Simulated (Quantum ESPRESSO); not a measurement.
# CeO2: band edges, effective masses and transport, part 2 of 6

How do electrons and holes move in CeO2? Find the band edges, their curvature and the transport coefficients against doping.

Quantum ESPRESSO 7.5; DFT PBE, scalar-relativistic, plane waves, SSSP efficiency pseudopotentials.

So far, gap on the ground-state mesh (eV): step 2 (a first look on a coarse mesh) 2.07.

## 3. Relaxing the structure

Band edges move by tens of meV for each per cent of volume, so cell and ions are relaxed before anything is read from the bands.

Contents of relax.in:

```
&CONTROL
  calculation   = 'vc-relax'
  prefix        = 'x'
  outdir        = './tmp'
  pseudo_dir    = './pseudo'
  tprnfor       = .true.
  tstress       = .true.
  forc_conv_thr = 2.0d-05
  etot_conv_thr = 1.0d-07
  nstep         = 40
/
&SYSTEM
  ibrav       = 0
  nat         = 3
  ntyp        = 2
  ecutwfc     = 60.0
  ecutrho     = 480.0
  occupations = 'fixed'
  nbnd        = 14
/
&ELECTRONS
  conv_thr         = 1.0d-11
  mixing_beta      = 0.7
  electron_maxstep = 100
/
&IONS
/
&CELL
  press_conv_thr = 0.1
/
ATOMIC_SPECIES
 Ce    140.1160  Ce.upf
 O      15.9990  O.upf
CELL_PARAMETERS angstrom
     0.000000000    2.703650000    2.703650000
     2.703650000    0.000000000    2.703650000
     2.703650000    2.703650000    0.000000000
ATOMIC_POSITIONS crystal
 Ce     0.000000000   0.000000000   0.000000000
 O      0.250000000   0.250000000   0.250000000
 O      0.750000000   0.750000000   0.750000000
K_POINTS automatic
 8 8 8 0 0 0
```

Launch:

```console
OMP_NUM_THREADS=1 mpirun -n 4 pw.x -nk 4 -in relax.in > relax.out
```

The program printed:

```text
[banner, memory and clock lines left out]
Program PWSCF v.7.5

     file Ce.upf: wavefunction(s)  6S 0P 5D 0D 4F 0F renormalized
     file O.upf: wavefunction(s)  2P renormalized
     Message from routine setup:
     using ibrav=0 with symmetry is DISCOURAGED, use correct ibrav instead

     G-vector sticks info

     bravais-lattice index     =            0
     lattice parameter (alat)  =       7.2254  a.u.
     unit-cell volume          =     266.7338 (a.u.)^3
     number of atoms/cell      =            3
     number of atomic types    =            2
     number of electrons       =        24.00
     number of Kohn-Sham states=           14
     kinetic-energy cutoff     =      60.0000  Ry
     charge density cutoff     =     480.0000  Ry
     scf convergence threshold =      1.0E-11
     mixing beta               =       0.7000
     number of iterations used =            8  plain     mixing
     energy convergence thresh.=      1.0E-07
     force convergence thresh. =      2.0E-05
     press convergence thresh. =      1.0E-01
     Exchange-correlation= SLA  PW   PBX  PBC
                           (   1   4   3   4   0   0   0)
     nstep                     =           40

     celldm(1)=   7.225441  celldm(2)=   0.000000  celldm(3)=   0.000000
     celldm(4)=   0.000000  celldm(5)=   0.000000  celldm(6)=   0.000000

     crystal axes: (cart. coord. in units of alat)
               a(1) = (   0.000000   0.707107   0.707107 )
               a(2) = (   0.707107   0.000000   0.707107 )
               a(3) = (   0.707107   0.707107   0.000000 )

     reciprocal axes: (cart. coord. in units 2 pi/alat)
               b(1) = ( -0.707107  0.707107  0.707107 )
               b(2) = (  0.707107 -0.707107  0.707107 )
               b(3) = (  0.707107  0.707107 -0.707107 )

     PseudoPot. # 1 for Ce read from file:
     ./pseudo/Ce.upf
     Pseudo is Projector augmented-wave + core cor, Zval = 12.0
     Shape of augmentation charge: BESSEL
     Using radial grid of 1102 points,  8 beta functions with:
                l(1) =   0
                l(2) =   0
                l(3) =   1
                l(4) =   1
                l(5) =   2
                l(6) =   2
                l(7) =   3
                l(8) =   3
     Q(r) pseudized with 0 coefficients

     PseudoPot. # 2 for O  read from file:
     ./pseudo/O.upf
     Pseudo is Projector augmented-wave + core cor, Zval =  6.0
     Shape of augmentation charge: BESSEL
     Using radial grid of 1095 points,  4 beta functions with:
                l(1) =   0
                l(2) =   0
                l(3) =   1
                l(4) =   1
     Q(r) pseudized with 0 coefficients

     atomic species   valence    mass     pseudopotential
     Ce               12.00   140.11600     Ce( 1.00)
     O                 6.00    15.99900     O ( 1.00)

     48 Sym. Ops., with inversion, found

   Cartesian axes

     site n.     atom                  positions (alat units)
         1        Ce     tau(   1) = (   0.0000000   0.0000000   0.0000000  )
         2        O      tau(   2) = (   0.3535534   0.3535534   0.3535534  )
         3        O      tau(   3) = (   1.0606602   1.0606602   1.0606602  )

     number of k points=    29
                       cart. coord. in units 2pi/alat
        k(    1) = (   0.0000000   0.0000000   0.0000000), wk =   0.0039062
        k(    2) = (   0.0883883   0.0883883  -0.0883883), wk =   0.0312500
        k(    3) = (   0.1767767   0.1767767  -0.1767767), wk =   0.0312500
        k(    4) = (   0.2651650   0.2651650  -0.2651650), wk =   0.0312500
        k(    5) = (  -0.3535534  -0.3535534   0.3535534), wk =   0.0156250
        k(    6) = (   0.1767767   0.0000000   0.0000000), wk =   0.0234375
        k(    7) = (   0.2651650   0.0883883  -0.0883883), wk =   0.0937500
        k(    8) = (   0.3535534   0.1767767  -0.1767767), wk =   0.0937500
        k(    9) = (  -0.2651650  -0.4419417   0.4419417), wk =   0.0937500
        k(   10) = (  -0.1767767  -0.3535534   0.3535534), wk =   0.0937500
        k(   11) = (  -0.0883883  -0.2651650   0.2651650), wk =   0.0937500
        k(   12) = (   0.0000000  -0.1767767   0.1767767), wk =   0.0468750
        k(   13) = (   0.3535534   0.0000000   0.0000000), wk =   0.0234375
        k(   14) = (   0.4419417   0.0883883  -0.0883883), wk =   0.0937500
        k(   15) = (  -0.1767767  -0.5303301   0.5303301), wk =   0.0937500
        k(   16) = (  -0.0883883  -0.4419417   0.4419417), wk =   0.0937500
[...]
Dense  grid:    47447 G-vectors     FFT dimensions: (  54,  54,  54)

     Smooth grid:    16625 G-vectors     FFT dimensions: (  36,  36,  36)

     Initial potential from superposition of free atoms

     starting charge      23.9930, renormalised to      24.0000
     Starting wfcs are   40 randomized atomic wfcs
     Checking if some PAW data can be deallocated...

     per-process dynamical memory:    61.1 Mb

     Self-consistent Calculation

     iteration #  1     ecut=    60.00 Ry     beta= 0.70
     Davidson diagonalization with overlap
     ethr =  1.00E-02,  avg # of iterations =  1.0

     total energy              =    -564.94459852 Ry
     estimated scf accuracy    <       1.51401334 Ry

     iteration #  2     ecut=    60.00 Ry     beta= 0.70
     Davidson diagonalization with overlap
     ethr =  6.31E-03,  avg # of iterations =  7.3

     total energy              =    -558.72409471 Ry
     estimated scf accuracy    <      83.60852696 Ry

     iteration #  3     ecut=    60.00 Ry     beta= 0.70
     Davidson diagonalization with overlap
     ethr =  6.31E-03,  avg # of iterations =  8.7

     total energy              =    -565.78225091 Ry
     estimated scf accuracy    <       0.53826155 Ry

     iteration #  4     ecut=    60.00 Ry     beta= 0.70
     Davidson diagonalization with overlap
     ethr =  2.24E-03,  avg # of iterations =  3.6

     total energy              =    -565.85265947 Ry
     estimated scf accuracy    <       0.31284262 Ry

     iteration #  5     ecut=    60.00 Ry     beta= 0.70
     Davidson diagonalization with overlap
     ethr =  1.30E-03,  avg # of iterations =  1.9

     total energy              =    -565.84834563 Ry
     estimated scf accuracy    <       0.19062234 Ry

     iteration #  6     ecut=    60.00 Ry     beta= 0.70
     Davidson diagonalization with overlap
     ethr =  7.94E-04,  avg # of iterations =  1.6

     total energy              =    -565.81910881 Ry
     estimated scf accuracy    <       0.15627728 Ry

     iteration #  7     ecut=    60.00 Ry     beta= 0.70
     Davidson diagonalization with overlap
[...]
1        Ce     tau(   1) = (  -0.0000000   0.0000000  -0.0000000  )
         2        O      tau(   2) = (   0.3575823   0.3575823   0.3575823  )
         3        O      tau(   3) = (   1.0727469   1.0727469   1.0727469  )

     number of k points=    29
                       cart. coord. in units 2pi/alat
[...]
k(   22) = (   0.3495699   0.1747849   0.0000000), wk =   0.0937500
        k(   23) = (  -0.2621774  -0.4369623   0.6117473), wk =   0.1875000
        k(   24) = (  -0.1747849  -0.3495699   0.5243548), wk =   0.0937500
        k(   25) = (  -0.1747849  -0.5243548   0.6991397), wk =   0.0937500
        k(   26) = (  -0.0873925  -0.4369623   0.6117473), wk =   0.1875000
        k(   27) = (  -0.0000000  -0.3495699   0.5243548), wk =   0.0937500
        k(   28) = (  -0.6991397   0.1747849   0.0000000), wk =   0.0468750
        k(   29) = (  -0.6991397   0.3495699   0.0000000), wk =   0.0234375

     Dense  grid:    48869 G-vectors     FFT dimensions: (  54,  54,  54)

     Smooth grid:    17261 G-vectors     FFT dimensions: (  40,  40,  40)

     Initial potential from superposition of free atoms

     starting charge      23.9930, renormalised to      24.0000
     Starting wfcs are   40 randomized atomic wfcs
     Checking if some PAW data can be deallocated...

     per-process dynamical memory:    69.7 Mb

     Self-consistent Calculation

[...]
c_bands:  1 eigenvalues not converged
[...]
negative rho (up, down):  9.271E-06 0.000E+00

[...]
total energy              =    -565.84056998 Ry
[...]
iteration # 77     ecut=    60.00 Ry     beta= 0.70
     Davidson diagonalization with overlap
     ethr =  1.00E-13,  avg # of iterations =  1.1

     total energy              =    -565.84056998 Ry
     estimated scf accuracy    <          2.9E-13 Ry

     iteration # 78     ecut=    60.00 Ry     beta= 0.70
     Davidson diagonalization with overlap
     ethr =  1.00E-13,  avg # of iterations =  1.9

     total energy              =    -565.84056998 Ry
     estimated scf accuracy    <          2.2E-12 Ry

     iteration # 79     ecut=    60.00 Ry     beta= 0.70
     Davidson diagonalization with overlap
     ethr =  1.00E-13,  avg # of iterations =  1.0

     total energy              =    -565.84056998 Ry
     estimated scf accuracy    <          2.3E-12 Ry

     iteration # 80     ecut=    60.00 Ry     beta= 0.70
     Davidson diagonalization with overlap
     ethr =  1.00E-13,  avg # of iterations =  1.0

     total energy              =    -565.84056998 Ry
     estimated scf accuracy    <          1.8E-12 Ry

     iteration # 81     ecut=    60.00 Ry     beta= 0.70
     Davidson diagonalization with overlap
     ethr =  1.00E-13,  avg # of iterations =  1.0

     total energy              =    -565.84056998 Ry
     estimated scf accuracy    <          1.4E-12 Ry

     iteration # 82     ecut=    60.00 Ry     beta= 0.70
     Davidson diagonalization with overlap
     ethr =  1.00E-13,  avg # of iterations =  1.0

     total energy              =    -565.84056998 Ry
     estimated scf accuracy    <          1.3E-12 Ry

     iteration # 83     ecut=    60.00 Ry     beta= 0.70
     Davidson diagonalization with overlap
     ethr =  1.00E-13,  avg # of iterations =  1.0

     total energy              =    -565.84056998 Ry
     estimated scf accuracy    <          4.7E-13 Ry

     iteration # 84     ecut=    60.00 Ry     beta= 0.70
     Davidson diagonalization with overlap
     ethr =  1.00E-13,  avg # of iterations =  1.0

     End of self-consistent calculation

          k = 0.0000 0.0000 0.0000 (  2109 PWs)   bands (ev):

[...]
k = 0.0874 0.0874-0.0874 (  2139 PWs)   bands (ev):

[...]
k = 0.1748 0.1748-0.1748 (  2160 PWs)   bands (ev):

[...]
k = 0.2622 0.2622-0.2622 (  2162 PWs)   bands (ev):

[...]
k = 0.1748-0.0000 0.0000 (  2149 PWs)   bands (ev):

[...]
k = 0.2622 0.0874-0.0874 (  2158 PWs)   bands (ev):

[...]
k = 0.3496 0.1748-0.1748 (  2150 PWs)   bands (ev):

[...]
k = 0.0000-0.1748 0.1748 (  2153 PWs)   bands (ev):

[...]
k = 0.3496-0.0000 0.0000 (  2181 PWs)   bands (ev):

[...]
k = 0.4370 0.0874-0.0874 (  2155 PWs)   bands (ev):

[...]
k =-0.1748-0.5244 0.5244 (  2166 PWs)   bands (ev):

[...]
k =-0.0874-0.4370 0.4370 (  2172 PWs)   bands (ev):

[...]
k = 0.0000-0.3496 0.3496 (  2151 PWs)   bands (ev):

[...]
k = 0.5244 0.0000-0.0000 (  2156 PWs)   bands (ev):

[...]
k =-0.0874-0.6117 0.6117 (  2169 PWs)   bands (ev):

[...]
k = 0.0000-0.5244 0.5244 (  2171 PWs)   bands (ev):

[...]
k =-0.6991 0.0000-0.0000 (  2200 PWs)   bands (ev):

[...]
k = 0.3496 0.1748 0.0000 (  2168 PWs)   bands (ev):

   -21.8921  -7.3358  -5.8874  -4.4297  -3.8235  -2.5060   7.6709   7.6739
[...]
k =-0.2622-0.4370 0.6117 (  2169 PWs)   bands (ev):

   -21.8395  -7.5454  -6.4836  -4.5155  -3.3821  -2.2813   7.8928   8.0618
[...]
k =-0.1748-0.3496 0.5244 (  2174 PWs)   bands (ev):

   -21.8175  -7.5976  -6.7305  -4.5537  -3.2102  -2.2023   8.0077   8.0934
[...]
k =-0.1748-0.5244 0.6991 (  2170 PWs)   bands (ev):

   -21.8180  -7.7701  -6.2853  -4.6576  -3.7495  -1.8335   7.3726   8.4323
     8.5703   9.4295   9.8398  10.2212  12.4077  12.5100

          k =-0.0874-0.4370 0.6117 (  2179 PWs)   bands (ev):

   -21.7959  -7.6301  -6.9049  -4.6909  -3.1084  -2.0557   7.5173   8.4347
     8.9450   9.5049   9.7094  10.1213  12.3880  12.4752

          k =-0.0000-0.3496 0.5244 (  2186 PWs)   bands (ev):

   -21.8049  -7.3665  -7.1649  -4.6256  -2.6346  -2.5673   7.9142   8.1571
     8.7289   9.3582   9.5787  10.3113  12.3829  12.5066

          k =-0.6991 0.1748 0.0000 (  2170 PWs)   bands (ev):

   -21.7869  -7.9265  -6.4280  -4.7542  -3.7395  -1.5611   7.0128   8.8957
     9.3076   9.6210   9.7530   9.8791  12.4130  12.4462

          k =-0.6991 0.3496 0.0000 (  2180 PWs)   bands (ev):

   -21.7868  -7.3417  -7.3417  -4.7659  -2.4910  -2.4910   7.6268   8.2370
     9.4323   9.4323   9.7911   9.8484  12.3823  12.4884

     highest occupied, lowest unoccupied level (ev):    10.4602   12.3163

!    total energy              =    -565.84056998 Ry
     total all-electron energy =      -783.534355 Ry
     estimated scf accuracy    <          1.5E-14 Ry

     The total energy is the sum of the following terms:
     one-electron contribution =     -12.42911520 Ry
     hartree contribution      =      24.86931221 Ry
     xc contribution           =     -28.73618728 Ry
     ewald contribution        =    -125.76476630 Ry
     one-center paw contrib.   =    -423.77981342 Ry

     convergence has been achieved in  84 iterations

     Forces acting on atoms (cartesian axes, Ry/au):

     atom    1 type  1   force =     0.00000000    0.00000000   -0.00000000
     atom    2 type  2   force =     0.00000000   -0.00000000    0.00000000
     atom    3 type  2   force =    -0.00000000    0.00000000   -0.00000000

     Total force =     0.000000     Total SCF correction =     0.000000

     Computing stress (Cartesian axis) and pressure

          total   stress  (Ry/bohr**3)                   (kbar)     P=       -0.26
  -0.00000178   0.00000000   0.00000000           -0.26        0.00        0.00
   0.00000000  -0.00000178   0.00000000            0.00       -0.26        0.00
   0.00000000   0.00000000  -0.00000178            0.00        0.00       -0.26

     XML data file, charge density, pseudopotentials, collected wavefunctions
```

Run time: 4.4 min. Hardware: 4 MPI ranks of Intel Xeon Platinum 8488C (Sapphire Rapids), shared host; peak memory 0.21 GiB.

The steps of the relaxation:

| step | energy less that of the first step (eV) | largest force (eV/Å) | volume (Å³) |
| --- | --- | --- | --- |
| 1 | 0.0000 | 0.0000 | 39.53 |
| 2 | -0.0262 | 0.0000 | 40.82 |
| 3 | -0.0263 | 0.0000 | 40.89 |
| 4 | -0.0263 | 0.0000 | 40.89 |
| 5 | -0.0288 | 0.0000 | 40.89 |

| conventional cell, symmetrised | before | after | change |
| --- | --- | --- | --- |
| a (Å) | 5.407 | 5.469 | +1.1 % |
| b (Å) | 5.407 | 5.469 | +1.1 % |
| c (Å) | 5.407 | 5.469 | +1.1 % |
| volume (Å³/atom) | 13.18 | 13.63 | +3.5 % |

Final coordinates:

```xyz
3
Lattice="0.0000 2.7345 2.7345 2.7345 0.0000 2.7345 2.7345 2.7345 0.0000" Properties=species:S:1:pos:R:3 pbc="T T T"
Ce    0.0000    0.0000    0.0000
O     1.3672    1.3672    1.3672
O     4.1017    4.1017    4.1017
```

Numbers from this step:

- free energy: -7698.6532 eV
- energy per atom: -2566.2177 eV
- volume per atom: 13.63 Å³
- pressure: -0.02600 GPa
- gap on the ground-state mesh: 1.856 eV

The cell grew by 3.5 % in volume.

[end of part 2 of 6]

[Launcher and loader lines and one remark on files are left out of these logs.]

[Logs are printed without paths, hosts, clocks, repeated set-up lines and the standing remarks that a program may print on its own settings, such as how far it seeks lower states.]

[Hosts, paths, dates, database ids (printed as entryN), source tags and the programs' standing remarks are cut or masked in the printed files.]
